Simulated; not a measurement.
# EuP (Fm-3m): relaxing the cell for a phonon run

Aim: bring EuP (Fm-3m) to small forces and stress, as phonons need.

Program: an electronic-structure code. Level of theory: DFT PBEsol+U, scalar-relativistic, plane waves, PAW. Results are calculated unless marked as measured.

This is a report of a sequence of runs, with most program output left out.

### Step 1. Starting point

It takes space group Fm-3m (No. 225, cubic). The conventional cell has a = 5.916 Å, b = 5.916 Å, c = 5.916 Å, α = 90.00°, β = 90.00°, γ = 90.00°. Nearest to Eu lie 6 P at 2.96 Å. Nearest to P lie 6 Eu at 2.96 Å. Farther neighbours are not listed.

As a file:

```cif
data_structure
_symmetry_space_group_name_H-M 'Fm-3m'
_symmetry_Int_Tables_number 225
_cell_length_a 5.9161
_cell_length_b 5.9161
_cell_length_c 5.9161
_cell_angle_alpha 90.000
_cell_angle_beta 90.000
_cell_angle_gamma 90.000
_cell_volume 207.07
loop_
_atom_site_label
_atom_site_type_symbol
_atom_site_symmetry_multiplicity
_atom_site_Wyckoff_symbol
_atom_site_fract_x
_atom_site_fract_y
_atom_site_fract_z
_atom_site_occupancy
Eu1 Eu 4 a 0.00000 0.00000 0.00000 1
P1 P 4 b 0.50000 0.00000 0.00000 1
```

### Step 2. A magnetic order at the starting cell, 2 atoms

Phonons depend on the magnetic state, so simple orders are compared first, at the starting cell. This run starts ferromagnetic.

input.yaml reads:

```yaml
crystal:
  lattice:
    - [0.0, 2.9580733393, 2.9580733393]
    - [2.9580733393, 0.0, 2.9580733393]
    - [2.9580733393, 2.9580733393, 0.0]
  atoms:
    - { symbol: Eu, position: [0.0, 0.0, 0.0], spin: 7.0 }
    - { symbol: P, position: [0.5, 0.5, 0.5] }
kpoints:
  mp_grid: { grid: [8, 8, 8] }
hamiltonian:
  xc: pbesol
  hubbard: { sites: [{ species: Eu, l: f, u_eff: 6.0 }] }
scf:
  occupations: { method: gaussian, width: 0.05 }
  max_iter: 100
output:
  forces: true
  stress: true
  eigenvalues: true
  populations: true
magnetization:
  spin_polarized: true
```

The run is started by

```
dft run input.yaml --threads 8 --pin off --max-ram 14336MiB --backend cpu --events-out ev --progress --plain --runs-dir out
```

Elapsed: 8.3 s, on 8 threads of Arm Neoverse V2, shared host; peak memory 0.44 GiB.

This step gave:

- magnetization: 6.698 μB
- absolute magnetization: 7.006 μB
- site moments: 6.707, -0.1459 μB
- pressure: -0.7068 GPa
- volume per atom: 25.88 Å³
- gap on the k-mesh: 0 eV

The cell carries a net spin moment of 6.70 μB and an absolute one of 7.01 μB.

### Step 3. A magnetic order at the starting cell, 4 atoms

Phonons depend on the magnetic state, so simple orders are compared first, at the starting cell. This run starts antiferromagnetic, q = (0.5, 0.5, 0.5).

System of this step: EuP (Fm-3m). The structure is cubic, space group Fm-3m (No. 225). The conventional cell has a = 5.916 Å, b = 5.916 Å, c = 5.916 Å, α = 90.00°, β = 90.00°, γ = 90.00°. Nearest to Eu lie 6 P at 2.96 Å. P has 6 Eu at 2.96 Å nearest. Farther neighbours are not listed.

input.yaml, the sections that differ from step 2:

```yaml
crystal:
  lattice:
    - [2.9580733393, 0.0, -2.9580733393]
    - [2.9580733393, -2.9580733393, 0.0]
    - [-2.9580733393, -2.9580733393, -5.9161466786]
  atoms:
    - { symbol: Eu, position: [0.0, 0.5, 0.5], spin: -7.0 }
    - { symbol: Eu, position: [0.0, 0.0, 0.0], spin: 7.0 }
    - { symbol: P, position: [0.5, 0.25, 0.75] }
    - { symbol: P, position: [0.5, 0.75, 0.25] }
kpoints:
  mp_grid: { grid: [9, 9, 9] }
# hamiltonian, scf, output, magnetization: as in step 2
```

Elapsed: 1.9 min, on 8 threads; peak memory 0.97 GiB.

This step gave:

```
absolute magnetization : 14.08 μB
site moments           : -6.745, 6.745, -4.99e-6, -4.99e-6 μB
pressure               : -0.7608 GPa
```

The cell carries a net spin moment of 0.00 μB and an absolute one of 14.08 μB, so the moments cancel.

### Step 4. A magnetic order at the starting cell, 4 atoms (run 2)

Phonons depend on the magnetic state, so simple orders are compared first, at the starting cell. This run starts antiferromagnetic, q = (0.5, 0.5, 0).

input.yaml, the sections that differ from step 3:

```yaml
crystal:
  lattice:
    - [2.9580733393, -2.9580733393, 0.0]
    - [-2.9580733393, -2.9580733393, 0.0]
    - [0.0, 0.0, -5.9161466786]
  atoms:
    - { symbol: Eu, position: [0.5, 0.5, 0.5], spin: -7.0 }
    - { symbol: Eu, position: [0.0, 0.0, 0.0], spin: 7.0 }
    - { symbol: P, position: [0.5, 0.5, 0.0] }
    - { symbol: P, position: [0.0, 0.0, 0.5] }
kpoints:
  mp_grid: { grid: [8, 8, 6] }
# hamiltonian, scf, output, magnetization: as in step 3
```

The job ended after 78 s (8 threads; peak memory 0.8 GiB).

The cell carries a net spin moment of 0.00 μB and an absolute one of 13.96 μB, so the moments cancel.

### Step 5. The orders compared

An antiferromagnetic start is carried into the relaxation if it ends more than 3 meV per atom below the ferromagnetic start.

Numbers from this step:

| Quantity | Value |
| --- | --- |
| start carried on | antiferromagnetic, q = (0.5, 0.5, 0.5) |

Orders, by row:

```
                        starting order  atoms  energy from the first start (meV/atom)  largest moment (μB)  gap on mesh (eV)  net moment of the cell (μB)  order kept
                         ferromagnetic      2                                       0                 6.71                 0                          6.7         yes
antiferromagnetic, q = (0.5, 0.5, 0.5)      4                                   -11.9                 6.75                 0                            0         yes
  antiferromagnetic, q = (0.5, 0.5, 0)      4                                    -5.1                 6.72                 0                            0         yes
```

The start carried on is the antiferromagnetic, q = (0.5, 0.5, 0.5) one.

### Step 6. Probe on a coarse mesh

First a cheap look: the gap decides the mesh and the occupations, the pressure tells how far the cell has to move.

input.yaml, the sections that differ from step 4:

```yaml
crystal:
  lattice:
    - [2.9580733393, 0.0, -2.9580733393]
    - [2.9580733393, -2.9580733393, 0.0]
    - [-2.9580733393, -2.9580733393, -5.9161466786]
  atoms:
    - { symbol: Eu, position: [0.0, 0.5, 0.5], spin: -7.0 }
    - { symbol: Eu, position: [0.0, 0.0, 0.0], spin: 7.0 }
    - { symbol: P, position: [0.5, 0.25, 0.75] }
    - { symbol: P, position: [0.5, 0.75, 0.25] }
kpoints:
  mp_grid: { grid: [6, 6, 6] }
scf:
  occupations: { method: gaussian, width: 0.1 }
  lower_state_search: "off"
# hamiltonian, output, magnetization: as in step 4
```

Run time: 2.4 s. Hardware: 8 threads; peak memory 0.69 GiB; 16 s of CPU time.

Numbers from this step:

* absolute magnetization: 14.09 μB
* site moments: -6.747, 6.747, 1.05e-18, 3.05e-17 μB
* pressure: -0.8193 GPa

The coarse mesh shows no gap and a pressure of -0.8 GPa.

### Step 7. Bringing the structure to rest

Harmonic phonons are second derivatives at a point where the forces vanish, and they are wanted at zero stress, so atoms and cell are relaxed first.

input.yaml, the sections that differ from step 6:

```yaml
crystal:
  lattice:
    - [2.9580733393, 0.0, -2.9580733393]
    - [2.9580733393, -2.9580733393, 0.0]
    - [-2.9580733393, -2.9580733393, -5.9161466786]
  atoms:
    - { symbol: Eu, position: [0.0, 0.5, 0.5], spin: -7.42 }
    - { symbol: Eu, position: [0.0, 0.0, 0.0], spin: 7.42 }
    - { symbol: P, position: [0.5, 0.25, 0.75] }
    - { symbol: P, position: [0.5, 0.75, 0.25] }
kpoints:
  mp_grid: { grid: [12, 12, 12] }
scf:
  occupations: { method: gaussian, width: 0.1 }
relax:
  adjacent_minimum: "off"
  f_tol: 0.005
  max_steps: 80
  cell: { stress_tol: 0.05 }
# hamiltonian, output, magnetization: as in step 6
```

Wall time 37 s (8 threads); peak memory 1.6 GiB; 4.7 min of CPU time.

The steps of the relaxation:

```csv
step,energy less that of the first step (eV),largest force component (eV/Å),pressure (GPa),volume (Å³)
1,0.0000,0.0000,-0.79,103.53
2,-0.0047,0.0000,0.42,101.11
3,-0.0055,0.0000,0.01,101.90
4,-0.0056,0.0000,-0.01,101.94
5*,-0.0050,0.0000,-0.01,101.94
```

Relaxation steps marked * repeat the geometry before them on a plane-wave basis chosen anew for their cell, so energy and pressure can jump there.

The run keeps the 12 symmetry operations that it works with, so distortions that break them were not tested.

```csv
cell as run,before,after,change
a (Å),4.183,4.144,-0.9 %
b (Å),4.183,4.144,-0.9 %
c (Å),7.246,7.260,+0.2 %
β (°),73.22,73.42,+0.3 %
volume (Å³/atom),25.88,25.48,-1.5 %
```

Numbers from this step:

| Property | Result |
| --- | --- |
| absolute magnetization | 14.07 μB |
| site moments | -6.737, 6.737, 3.82e-17, -6.03e-18 μB |
| pressure | -0.01332 GPa |
| volume per atom | 25.48 Å³ |

In this step the volume went from 25.88 to 25.48 Å³/atom.

### Step 8. Tight relaxation

Phonons need a cell at rest on their own settings, so the relaxation is repeated with tight tolerances on forces and stress on the k mesh and occupations of the first response run.

input.yaml, the sections that differ from step 7:

```yaml
crystal:
  lattice:
    - [2.9302559621, 0.0, -2.9302559621]
    - [2.9302559621, -2.9302559621, 0.0]
    - [-2.9805726459, -2.9805726459, -5.910828608]
  atoms:
    - { symbol: Eu, position: [0.0, 0.5, 0.5], spin: -7.41 }
    - { symbol: Eu, position: [0.0, 0.0, 0.0], spin: 7.41 }
    - { symbol: P, position: [0.5, 0.25, 0.75] }
    - { symbol: P, position: [0.5, 0.75, 0.25] }
scf:
  occupations: { method: gaussian, width: 0.15 }
relax:
  adjacent_minimum: "off"
  f_tol: 0.001
  max_steps: 60
  cell: { stress_tol: 0.01 }
# kpoints, hamiltonian, output, magnetization: as in step 7
```

Elapsed: 17 s, on 8 threads; peak memory 1.6 GiB; 2.1 min of CPU time.

Little changed from the start: no atom moved by 0.005 Å and no cell edge by 0.1 %.

This step gave:

| Property | Result |
| --- | --- |
| site moments | -6.736, 6.736, 1.19e-16, 1.78e-17 μB |
| pressure | 0.002176 GPa |

The forces vanish by symmetry and the pressure is 0.002 GPa, within the tolerances set. The cell now holds 25.48 Å³/atom. Within 0.01 Å the structure now has space group R-3m, not the Fm-3m of the start.

### Step 9. Outcome

```yaml
space_group_after_relaxation_within_0p01_a: R-3m
lattice_constant_a: 4.144 Å
lattice_constant_b: 4.144 Å
lattice_constant_c: 10.281 Å
volume_per_atom: 25.5 Å³
```

The forces vanish by symmetry and the pressure is 0.002 GPa, within the tolerances set. The cell now holds 25.48 Å³/atom. Within 0.01 Å the structure now has space group R-3m, not the Fm-3m of the start. The relaxation keeps the symmetry of its start, so it says nothing on stability against lower symmetry. The magnetic order is imposed (antiferromagnetic, q = (0.5, 0.5, 0.5), in the reciprocal basis of the primitive cell) and the runs use its cell of 4 atoms, a multiple of the chemical cell, so that Γ here also holds zone-boundary modes of the chemical cell; it can lower the symmetry of the database entry. The magnetic state is the one that the run reached from its starting moments; a lower one was not ruled out. Spin-orbit coupling is left out, which can matter for the heavy elements here.

[Logs are printed without paths, hosts, clocks, repeated set-up lines and the standing remarks that a program may print on its own settings, such as how far it seeks lower states.]

[Hosts, paths, dates, database ids (printed as entryN), source tags and the programs' standing remarks are cut or masked in the printed files.]
